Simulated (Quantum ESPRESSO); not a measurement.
# GdCu: spin-resolved density of states

Aim: the densities of states of GdCu in the lowest state of several starts.

Program: Quantum ESPRESSO 7.5. Level of theory: PBE with U = 7.5 eV on Gd f (atomic projectors); plane waves with SSSP 1.3 efficiency PBE potentials, no spin-orbit coupling. Results are calculated unless marked as measured.

## Step 1: The starting structure

Symmetry: Pm-3m, No. 221, cubic system. The conventional cell has a = 3.502 Å, b = 3.502 Å, c = 3.502 Å, α = 90.00°, β = 90.00°, γ = 90.00°. Nearest to Gd lie 8 Cu at 3.03 Å. Cu has 8 Gd at 3.03 Å nearest. Farther neighbours are not listed.

The cell comes from the Crystallography Open Database.

## Step 2: The magnetic state

This state came out lowest in a comparison of starts that is told elsewhere.

File pw.in:

```
&CONTROL
  calculation = 'scf'
  prefix = 'pwscf'
  outdir = './tmp'
  pseudo_dir = './pseudo'
  disk_io = 'low'
/
&SYSTEM
  ibrav = 0
  celldm(1) = 8
  nat = 4
  ntyp = 3
  ecutwfc = 55
  ecutrho = 440
  nbnd = 42
  occupations = 'smearing'
  smearing = 'fd'
  degauss = 0.00999582
  nspin = 2
  starting_magnetization(1) = 0.3889
  starting_magnetization(2) = -0.3889
  starting_magnetization(3) = 0
/
&ELECTRONS
  conv_thr = 8d-09
  electron_maxstep = 150
  mixing_beta = 0.3
/
ATOMIC_SPECIES
Gd1   157.2500 Gd.paw.z_18.atompaw.wentzcovitch.v1.2.upf
Gd2   157.2500 Gd.paw.z_18.atompaw.wentzcovitch.v1.2.upf
Cu     63.5460 Cu.paw.z_11.ld1.psl.v1.0.0-low.upf
CELL_PARAMETERS alat
   0.8272276110549    0.0000000000000    0.0000000000000
   0.0000000000000    1.6544552221099    0.0000000000000
   0.0000000000000    0.8272276110549    0.8272276110549
ATOMIC_POSITIONS crystal
Gd1     0.5000000000    0.0000000000    0.5000000000
Gd2     0.5000000000    0.5000000000    0.5000000000
Cu      0.0000000000    0.0000000000    0.0000000000
Cu      0.0000000000    0.5000000000    0.0000000000
K_POINTS automatic
8 4 8 0 0 0
HUBBARD {atomic}
U Gd1-4f 7.5000
U Gd2-4f 7.5000
```

On the command line:

```bash
$ OMP_NUM_THREADS=1 mpirun -n 4 pw.x -nk 4 -in pw.in > pw.out
```

The program printed:

```text
Program PWSCF v.7.5 starts

     file Gd.paw.z_18.atompaw.wentzcovitch.v1.2.upf: wavefunction(s)  6S 0P 5D 0D 4F 0F renormalized
     file Gd.paw.z_18.atompaw.wentzcovitch.v1.2.upf: wavefunction(s)  6S 0P 5D 0D 4F 0F renormalized
     file Cu.paw.z_11.ld1.psl.v1.0.0-low.upf: wavefunction(s)  4S 3D renormalized
     Message from routine setup:
     using ibrav=0 with symmetry is DISCOURAGED, use correct ibrav instead

     K-points division:     npool     =       4
     Subspace diagonalization in iterative solution of the eigenvalue problem:

     bravais-lattice index     =            0
     lattice parameter (alat)  =       8.0000  a.u.
     unit-cell volume          =     579.6623 (a.u.)^3
     number of atoms/cell      =            4
     number of atomic types    =            3
     number of electrons       =        58.00
     number of Kohn-Sham states=           42
     kinetic-energy cutoff     =      55.0000  Ry
     charge density cutoff     =     440.0000  Ry
     scf convergence threshold =      8.0E-09
     mixing beta               =       0.3000
     number of iterations used =            8  plain     mixing
     Exchange-correlation= SLA  PW   PBX  PBC
                           (   1   4   3   4   0   0   0)
     Hubbard projectors: atomic
     Hubbard parameters of DFT+U (Dudarev formulation) in eV:
     U(Gd1-4f) =  7.5000
     U(Gd2-4f) =  7.5000

     Internal variables: lda_plus_u =T, lda_plus_u_kind = 0

     Internal variables: orbital_resolved =F, hub_pot_fix =F, apply_U = F

     celldm(1)=   8.000000  celldm(2)=   0.000000  celldm(3)=   0.000000
     celldm(4)=   0.000000  celldm(5)=   0.000000  celldm(6)=   0.000000

     crystal axes: (cart. coord. in units of alat)
               a(1) = (   0.827228   0.000000   0.000000 )
               a(2) = (   0.000000   1.654455   0.000000 )
               a(3) = (   0.000000   0.827228   0.827228 )

     reciprocal axes: (cart. coord. in units 2 pi/alat)
               b(1) = (  1.208857  0.000000  0.000000 )
               b(2) = (  0.000000  0.604429 -0.604429 )
               b(3) = (  0.000000  0.000000  1.208857 )

     PseudoPot. # 1 for Gd read from file:
     Gd.paw.z_18.atompaw.wentzcovitch.v1.2.upf
     Pseudo is Projector augmented-wave + core cor, Zval = 18.0

     PseudoPot. # 2 for Gd read from file:
     Gd.paw.z_18.atompaw.wentzcovitch.v1.2.upf
     Pseudo is Projector augmented-wave + core cor, Zval = 18.0

     PseudoPot. # 3 for Cu read from file:
     Cu.paw.z_11.ld1.psl.v1.0.0-low.upf
     Pseudo is Projector augmented-wave + core cor, Zval = 11.0

     atomic species   valence    mass     pseudopotential
     Gd1              18.00   157.25000     Gd( 1.00)
     Gd2              18.00   157.25000     Gd( 1.00)
     Cu               11.00    63.54600     Cu( 1.00)

     Starting magnetic structure
     atomic species   magnetization
     Gd1             0.389
     Gd2            -0.389
     Cu              0.000

     16 Sym. Ops., with inversion, found ( 8 have fractional translation)

   Cartesian axes

     site n.     atom                  positions (alat units)
         1        Gd1    tau(   1) = (   0.4136138   0.4136138   0.4136138  )
         2        Gd2    tau(   2) = (   0.4136138   1.2408414   0.4136138  )
         3        Cu     tau(   3) = (   0.0000000   0.0000000   0.0000000  )
         4        Cu     tau(   4) = (   0.0000000   0.8272276   0.0000000  )

     number of k points=    45  Fermi-Dirac smearing, width (Ry)=  0.0100
                       cart. coord. in units 2pi/alat
        k(    1) = (   0.0000000   0.0000000   0.0000000), wk =   0.0039062
        k(    2) = (   0.0000000   0.0000000   0.1511071), wk =   0.0156250
        k(    3) = (   0.0000000   0.0000000   0.3022143), wk =   0.0156250
        k(    4) = (   0.0000000   0.0000000   0.4533214), wk =   0.0156250
        k(    5) = (   0.0000000   0.0000000  -0.6044286), wk =   0.0039062
        [... 40 further k-points ...]

     Dense  grid:    90353 G-vectors     FFT dimensions: (  45,  90,  64)

     Smooth grid:    31931 G-vectors     FFT dimensions: (  32,  64,  45)

     Generating pointlists ...
     new r_m :   0.2955 (alat units)  2.3641 (a.u.) for type    1
     new r_m :   0.2955 (alat units)  2.3641 (a.u.) for type    2
     new r_m :   0.2955 (alat units)  2.3641 (a.u.) for type    3

     Initial potential from superposition of free atoms

     starting charge      57.9892, renormalised to      58.0000

     STARTING HUBBARD OCCUPATIONS:

     =================== HUBBARD OCCUPATIONS ===================
     ------------------------ ATOM    1 ------------------------
     Tr[ns(  1)] (up, down, total) =   7.00000  0.00000  7.00000
     Atomic magnetic moment for atom   1 =   7.00000
     [... lines left out ...]
     ------------------------ ATOM    2 ------------------------
     Tr[ns(  2)] (up, down, total) =   0.00000  7.00000  7.00000
     Atomic magnetic moment for atom   2 =  -7.00000
     [... lines left out ...]
     Number of occupied Hubbard levels =   14.0000

     Atomic wfc used for Hubbard projectors are NOT orthogonalized

     Starting wfcs are   82 randomized atomic wfcs
     Checking if some PAW data can be deallocated...

     Self-consistent Calculation

     iteration #  1     ecut=    55.00 Ry     beta= 0.30
     Davidson diagonalization with overlap
     ethr =  1.00E-02,  avg # of iterations =  2.0

     =================== HUBBARD OCCUPATIONS ===================
     ------------------------ ATOM    1 ------------------------
     Tr[ns(  1)] (up, down, total) =   7.00143  0.02014  7.02157
     Atomic magnetic moment for atom   1 =   6.98128
     [... lines left out ...]
     ------------------------ ATOM    2 ------------------------
     Tr[ns(  2)] (up, down, total) =   0.01924  7.00112  7.02036
     Atomic magnetic moment for atom   2 =  -6.98189
     [... lines left out ...]
     Number of occupied Hubbard levels =   14.0419

     total energy              =   -1793.95095319 Ry
     estimated scf accuracy    <       0.59324409 Ry

     total magnetization       =     0.02 Bohr mag/cell
     absolute magnetization    =    15.43 Bohr mag/cell

     iteration #  2     ecut=    55.00 Ry     beta= 0.30
     Davidson diagonalization with overlap
     ethr =  1.02E-03,  avg # of iterations =  2.0

     total energy              =   -1794.09819313 Ry
     estimated scf accuracy    <       0.30002697 Ry

     total magnetization       =    -0.01 Bohr mag/cell
     absolute magnetization    =    15.29 Bohr mag/cell

     [... further iterations left out ...]

     iteration # 11     ecut=    55.00 Ry     beta= 0.30
     Davidson diagonalization with overlap
     ethr =  4.55E-10,  avg # of iterations =  4.4

     total energy              =   -1794.23838961 Ry
     estimated scf accuracy    <       0.00000009 Ry

     total magnetization       =    -0.00 Bohr mag/cell
     absolute magnetization    =    14.93 Bohr mag/cell

     iteration # 12     ecut=    55.00 Ry     beta= 0.30
     Davidson diagonalization with overlap
     ethr =  1.56E-10,  avg # of iterations =  4.1

     Magnetic moment per site  (integrated on atomic sphere of radius R)
     atom   1 (R=0.296)  charge= 15.6159  magn=  7.1815
     atom   2 (R=0.296)  charge= 15.6159  magn= -7.1815
     atom   3 (R=0.296)  charge= 10.5896  magn=  0.0000
     atom   4 (R=0.296)  charge= 10.5896  magn= -0.0000

     End of self-consistent calculation

     =================== HUBBARD OCCUPATIONS ===================
     ------------------------ ATOM    1 ------------------------
     Tr[ns(  1)] (up, down, total) =   7.00307  0.01627  7.01934
     Atomic magnetic moment for atom   1 =   6.98681
     [... lines left out ...]
     ------------------------ ATOM    2 ------------------------
     Tr[ns(  2)] (up, down, total) =   0.01627  7.00307  7.01934
     Atomic magnetic moment for atom   2 =  -6.98681
     [... lines left out ...]
     Number of occupied Hubbard levels =   14.0387

     [... lines left out ...]
     the Fermi energy is    13.0941 ev

!    total energy              =   -1794.23838974 Ry
     total all-electron energy =     -7987.997922 Ry
     estimated scf accuracy    <          4.8E-09 Ry
     smearing contrib. (-TS)   =      -0.01228046 Ry
     internal energy E=F+TS    =   -1794.22610929 Ry

     The total energy is F=E-TS. E is the sum of the following terms:
     one-electron contribution =    -253.93760161 Ry
     hartree contribution      =     184.55499521 Ry
     xc contribution           =    -136.38412606 Ry
     ewald contribution        =    -477.54813832 Ry
     Hubbard energy            =       0.00724972 Ry
     one-center paw contrib.   =   -1110.91848823 Ry

     total magnetization       =     0.00 Bohr mag/cell
     absolute magnetization    =    14.93 Bohr mag/cell

     convergence has been achieved in  12 iterations

=------------------------------------------------------------------------------=
   JOB DONE.
=------------------------------------------------------------------------------=
```

It took 1.7 min on 4 MPI ranks of Intel Xeon Platinum 8488C (Sapphire Rapids), shared host; peak memory 1.6 GiB.

Spin moment in the atom's sphere by atom:

| atom | spin moment in the atom's sphere (μB) |
| --- | --- |
| Gd1 | 7.18 |
| Gd2 | -7.18 |
| Cu3 | 0.00 |
| Cu4 | 0.00 |

Read from the output:

```
smearing term TS       : 0.1671 eV
magnetization          : 0 μB
absolute magnetization : 14.93 μB
final state            : antiferromagnetic
```

[end of part 1 of 2]

[Logs and program files are shortened in this print: banners, set-up blocks, solver, clock and traceback lines can be left out without a mark of their own.]

[Logs are printed without paths, hosts, clocks, repeated set-up lines and the standing remarks that a program may print on its own settings, such as how far it seeks lower states.]

[Hosts, paths, dates, database ids (printed as entryN), source tags and the programs' standing remarks are cut or masked in the printed files.]

[Where a cell is said to come from a database of computed structures, the database is the Materials Project.]
